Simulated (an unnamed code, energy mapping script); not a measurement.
# EuO: energy mapping under PBE+U (6 eV), part 2 of 2

Aim: the exchange couplings of EuO from the energies of a few collinear orders, and the ordering temperature that they give.

PBE with U = 6 eV on Eu f, ortho-atomic projectors; plane waves, U on orthogonalised atomic orbitals unless named otherwise, collinear spin, no spin–orbit coupling.

So far. Step 9 (Uncompensated ++− start in cell C (6 atoms)): The run ends ferrimagnetic, 15.08 meV a magnetic atom above the parallel order of its cell. Step 10 (Order 7: parallel, cell D of 6 atoms): The run ends ferromagnetic. For each magnetic atom its energy differs from the parallel run of the first cell by -0.06 meV, an error that one common reference would have brought in.

## (11) Order 8: uncompensated ++−, cell D of 6 atoms

This order reverses 6.67 of the 12 neighbours at 3.64 Å, 2.67 of the 6 neighbours at 5.14 Å and 8 of the 24 neighbours at 6.30 Å, counted for an average magnetic atom.

input.yaml reads:

```yaml
crystal:
  lattice:
    - [0.0, -2.57195, -2.57195]
    - [-5.1439, 0.0, 0.0]
    - [2.57195, 5.1439, -2.57195]
  atoms:
    - { symbol: Eu, position: [0.666666667, 0.666666667, 0.333333333], spin: 7.0 }
    - { symbol: Eu, position: [0.333333333, 0.333333333, 0.666666667], spin: 7.0 }
    - { symbol: Eu, position: [0.0, 0.0, 0.0], spin: -7.0 }
    - { symbol: O, position: [0.666666667, 0.166666667, 0.333333333] }
    - { symbol: O, position: [0.333333333, 0.833333333, 0.666666667] }
    - { symbol: O, position: [0.0, 0.5, 0.0] }
magnetization:
  spin_polarized: true
kpoints:
  mp_grid: { grid: [8, 8, 8] }
hamiltonian:
  xc: pbe
  hubbard:
    sites:
      - { species: Eu, l: f, u_eff: 6.0 }
      - { site: 0, l: f, u_eff: 6.0, starting_ns: [{ spin: up, occupation_matrix: eu1_major }, { spin: down, occupation_matrix: eu1_minor }] }
      - { site: 1, l: f, u_eff: 6.0, starting_ns: [{ spin: up, occupation_matrix: eu1_major }, { spin: down, occupation_matrix: eu1_minor }] }
      - { site: 2, l: f, u_eff: 6.0, starting_ns: [{ spin: up, occupation_matrix: eu1_minor }, { spin: down, occupation_matrix: eu1_major }] }
    projectors: ortho-atomic
    occupation_matrices:
      eu1_major:
        matrix:
          - [0.989, 0.0, 0.0, 0.0, 0.0, 0.0, 0.0]
          - [0.0, 0.992, 0.0, 0.0, 0.0, 0.002, 0.0]
          - [0.0, 0.0, 0.992, 0.0, 0.0, 0.0, -0.002]
          - [0.0, 0.0, 0.0, 0.993, 0.0, 0.0, 0.0]
          - [0.0, 0.0, 0.0, 0.0, 0.987, 0.0, 0.0]
          - [0.0, 0.002, 0.0, 0.0, 0.0, 0.99, 0.0]
          - [0.0, 0.0, -0.002, 0.0, 0.0, 0.0, 0.99]
      eu1_minor:
        matrix:
          - [0.005, 0.0, 0.0, 0.0, 0.0, 0.0, 0.0]
          - [0.0, 0.003, 0.0, 0.0, 0.0, -0.001, 0.0]
          - [0.0, 0.0, 0.003, 0.0, 0.0, 0.0, 0.001]
          - [0.0, 0.0, 0.0, 0.002, 0.0, 0.0, 0.0]
          - [0.0, 0.0, 0.0, 0.0, 0.001, 0.0, 0.0]
          - [0.0, -0.001, 0.0, 0.0, 0.0, 0.003, 0.0]
          - [0.0, 0.0, 0.001, 0.0, 0.0, 0.0, 0.003]
scf:
  occupations: { method: fermi_dirac, width: 0.05 }
output:
  eigenvalues: true
```

The run is started by

```bash
dft run input.yaml --threads 4 --pin off --max-ram 8192MiB --backend cpu --events-out ev --progress --plain --runs-dir out
```

Run time: 47 s. Hardware: 4 threads of Arm Neoverse V1, shared host; peak memory 1.6 GiB; 3 min of CPU time.

The run ends ferrimagnetic, 19.63 meV a magnetic atom above the parallel order of its cell.

## (12) Run 9 (parallel; cell E, 6 atoms)

This run holds the same structure in another cell (b 5.144 → 3.637 Å, c 6.300 → 8.909 Å, α 114.1 → 90.0°, β 106.8 → 90.0°, γ 90.0 → 120.0°).

input.yaml reads:

```yaml
crystal:
  lattice:
    - [0.0, 2.57195, 2.57195]
    - [-2.57195, 0.0, -2.57195]
    - [-5.1439, -5.1439, 5.1439]
  atoms:
    - { symbol: Eu, position: [0.0, 0.0, 0.0], spin: 7.0 }
    - { symbol: Eu, position: [0.333333333, 0.666666667, 0.666666667], spin: 7.0 }
    - { symbol: Eu, position: [0.666666667, 0.333333333, 0.333333333], spin: 7.0 }
    - { symbol: O, position: [0.666666667, 0.333333333, 0.833333333] }
    - { symbol: O, position: [0.0, 0.0, 0.5] }
    - { symbol: O, position: [0.333333333, 0.666666667, 0.166666667] }
magnetization:
  spin_polarized: true
kpoints:
  mp_grid: { grid: [8, 8, 3] }
hamiltonian:
  xc: pbe
  hubbard:
    sites:
      - { species: Eu, l: f, u_eff: 6.0 }
      - { site: 0, l: f, u_eff: 6.0, starting_ns: [{ spin: up, occupation_matrix: eu1_major }, { spin: down, occupation_matrix: eu1_minor }] }
      - { site: 1, l: f, u_eff: 6.0, starting_ns: [{ spin: up, occupation_matrix: eu1_major }, { spin: down, occupation_matrix: eu1_minor }] }
      - { site: 2, l: f, u_eff: 6.0, starting_ns: [{ spin: up, occupation_matrix: eu1_major }, { spin: down, occupation_matrix: eu1_minor }] }
    projectors: ortho-atomic
    occupation_matrices:
      eu1_major:
        matrix:
          - [0.989, 0.0, 0.0, 0.0, 0.0, 0.0, 0.0]
          - [0.0, 0.992, 0.0, 0.0, 0.0, 0.002, 0.0]
          - [0.0, 0.0, 0.992, 0.0, 0.0, 0.0, -0.002]
          - [0.0, 0.0, 0.0, 0.993, 0.0, 0.0, 0.0]
          - [0.0, 0.0, 0.0, 0.0, 0.987, 0.0, 0.0]
          - [0.0, 0.002, 0.0, 0.0, 0.0, 0.99, 0.0]
          - [0.0, 0.0, -0.002, 0.0, 0.0, 0.0, 0.99]
      eu1_minor:
        matrix:
          - [0.005, 0.0, 0.0, 0.0, 0.0, 0.0, 0.0]
          - [0.0, 0.003, 0.0, 0.0, 0.0, -0.001, 0.0]
          - [0.0, 0.0, 0.003, 0.0, 0.0, 0.0, 0.001]
          - [0.0, 0.0, 0.0, 0.002, 0.0, 0.0, 0.0]
          - [0.0, 0.0, 0.0, 0.0, 0.001, 0.0, 0.0]
          - [0.0, -0.001, 0.0, 0.0, 0.0, 0.003, 0.0]
          - [0.0, 0.0, 0.001, 0.0, 0.0, 0.0, 0.003]
scf:
  occupations: { method: fermi_dirac, width: 0.05 }
output:
  eigenvalues: true
```

Run time: 19 s. Hardware: 4 threads; peak memory 0.83 GiB.

The run ends ferromagnetic. For each magnetic atom its energy differs from the parallel run of the first cell by 0.06 meV, an error that one common reference would have brought in.

## (13) Order 10: uncompensated ++−, cell E of 6 atoms

This order reverses 4 of the 12 neighbours at 3.64 Å, 4 of the 6 neighbours at 5.14 Å and 12 of the 24 neighbours at 6.30 Å, counted for an average magnetic atom.

Changes to input.yaml since step 12:

```diff
@@ -8,3 +8,3 @@
     - { symbol: Eu, position: [0.333333333, 0.666666667, 0.666666667], spin: 7.0 }
-    - { symbol: Eu, position: [0.666666667, 0.333333333, 0.333333333], spin: 7.0 }
+    - { symbol: Eu, position: [0.666666667, 0.333333333, 0.333333333], spin: -7.0 }
     - { symbol: O, position: [0.666666667, 0.333333333, 0.833333333] }
@@ -23,3 +23,3 @@
       - { site: 1, l: f, u_eff: 6.0, starting_ns: [{ spin: up, occupation_matrix: eu1_major }, { spin: down, occupation_matrix: eu1_minor }] }
-      - { site: 2, l: f, u_eff: 6.0, starting_ns: [{ spin: up, occupation_matrix: eu1_major }, { spin: down, occupation_matrix: eu1_minor }] }
+      - { site: 2, l: f, u_eff: 6.0, starting_ns: [{ spin: up, occupation_matrix: eu1_minor }, { spin: down, occupation_matrix: eu1_major }] }
     projectors: ortho-atomic
```

Wall time 16 s (4 threads); peak memory 0.85 GiB; 63 s of CPU time.

The run ends ferrimagnetic, 13.74 meV a magnetic atom above the parallel order of its cell.

## (14) Mapping onto a Heisenberg model

Each energy difference is a sum of couplings weighted by the pairs that the order reverses. A few near shells are fitted to the differences by least squares. Energies are those extrapolated to zero occupation width, not the free energies F.

Energies from the parallel order of the same cell:

```csv
order,atoms,energy (meV a magnetic atom),moments (μB),moments kept as typed,"opposed neighbours at 3.64, 5.14, 6.30 Å"
parallel in cell A,4,0.00,6.76,yes,"0, 0, 0"
compensated +− in cell A,4,20.21,6.75,yes,"6, 6, 12"
parallel in cell B,4,0.00,6.76,yes,"0, 0, 0"
compensated +− in cell B,4,20.93,6.75,yes,"8, 0, 16"
parallel in cell C,6,0.00,6.76,yes,"0, 0, 0"
uncompensated ++− in cell C,6,15.08,6.75 to 6.76,yes,"5.33, 1.33, 16"
parallel in cell D,6,0.00,6.76,yes,"0, 0, 0"
uncompensated ++− in cell D,6,19.63,6.75 to 6.75,yes,"6.67, 2.67, 8"
parallel in cell E,6,0.00,6.76,yes,"0, 0, 0"
uncompensated ++− in cell E,6,13.74,6.75,yes,"4, 4, 12"
```

Fitted to E = −Σ J e·e over ordered pairs of unit vectors (J > 0 favours parallel moments):

```csv
pair,distance (Å),neighbours,J (meV)
Eu–Eu,3.64,12,1.30
Eu–Eu,5.14,6,0.382
Eu–Eu,6.30,24,0.00288
Eu–Eu,7.28,12,0.0156
```

Adding the shell at 8.13 Å gives 1.3, 0.38, 0.0013, 0.017 and 0.0073 meV and a mean-field temperature of 141 K, an exact solve that tests nothing.

In mean field these couplings order at 140 K, at q = 0 (the pattern repeats with the chemical cell).

## (15) Monte Carlo

Mean field ignores fluctuations and overstates the ordering temperature, so the model is also sampled. The heat capacity peaks where order sets in.

Classical unit spins with these couplings on 8×8×8 copies of a cell that holds the lowest order (512 spins), heat-bath sweeps, cooled from random directions, 831 sweeps to settle and 2493 measured at each temperature, averaged over 4 runs.

```csv
T (K),order along the lowest pattern,net moment,heat capacity (k_B a spin)
16.9,0.95,0.95,1.00
28.8,0.91,0.91,1.06
46.8,0.85,0.85,1.21
58.7,0.81,0.81,1.30
70.7,0.75,0.75,1.37
88.7,0.65,0.65,1.64
101,0.55,0.55,1.98
107,0.48,0.48,2.13
113,0.40,0.40,2.18
125,0.21,0.21,1.14
143,0.12,0.12,0.37
154,0.10,0.10,0.25
```

The smoothed heat capacity peaks at 109 K.

## (16) What came out

| Property | Result |
| --- | --- |
| lowest order tried | parallel |
| largest fitted value, Eu–Eu at 3.64 Å | 1.30 meV |
| ordering temperature, mean field | 140 K |
| heat-capacity peak, Monte Carlo | 109 K |

**Reading.** Of the orders tried, EuO prefers parallel moments under PBE+U (6 eV), and the heat capacity of the fitted model peaks near 109 K (Monte Carlo, classical spins). The largest fitted coupling is the Eu–Eu pair at 3.64 Å, ferromagnetic at 1.3 meV, across a ligand at about 90°. The orders also reverse pairs at 8.13 Å, which are not fitted, so the fitted values hold their part too. With 5 differences for 4 couplings the fit misses by 0.090 meV at most, a small part of the spread. In the fitted orders moments change by up to 0.23 % against the parallel run of the same cell, so their size stays put. Monte Carlo puts the peak at 0.77 of the mean-field temperature, since mean field leaves out fluctuations. In tests on simple cubic and body-centred models such peaks lay 5 to 6 % under the bulk value. The parallel order holds 7 μB a magnetic atom, spin 3.5; the common factor (S+1)/S would raise the classical 109 K to 140 K, a correction that often overshoots. The classical value and the one scaled by (S+1)/S differ by a factor of 1.3, so closeness of either to the measured temperature is partly a matter of convention.

Comparison with the measured values:

| quantity | measured | PBE+U (6 eV), Monte Carlo | PBE+U (6 eV), Monte Carlo × (S+1)/S |
| --- | --- | --- | --- |
| ordering temperature (spin model) (K) | 69 | 109 (+57.7 %) | 140 (+102.7 %) |

Measured values from arxiv:1611.07465 (2016).

**Verdict.** The ordering temperature is off by +57.7 % at PBE+U (6 eV), Monte Carlo: a clear miss. No cell relaxation is part of this session.

[Logs and program files are shortened in this print: banners, set-up blocks, solver, clock and traceback lines can be left out without a mark of their own.]

[Logs are printed without paths, hosts, clocks, repeated set-up lines and the standing remarks that a program may print on its own settings, such as how far it seeks lower states.]

[Hosts, paths, dates, database ids (printed as entryN), source tags and the programs' standing remarks are cut or masked in the printed files.]

[Where a cell is said to come from a database of computed structures, the database is the Materials Project.]
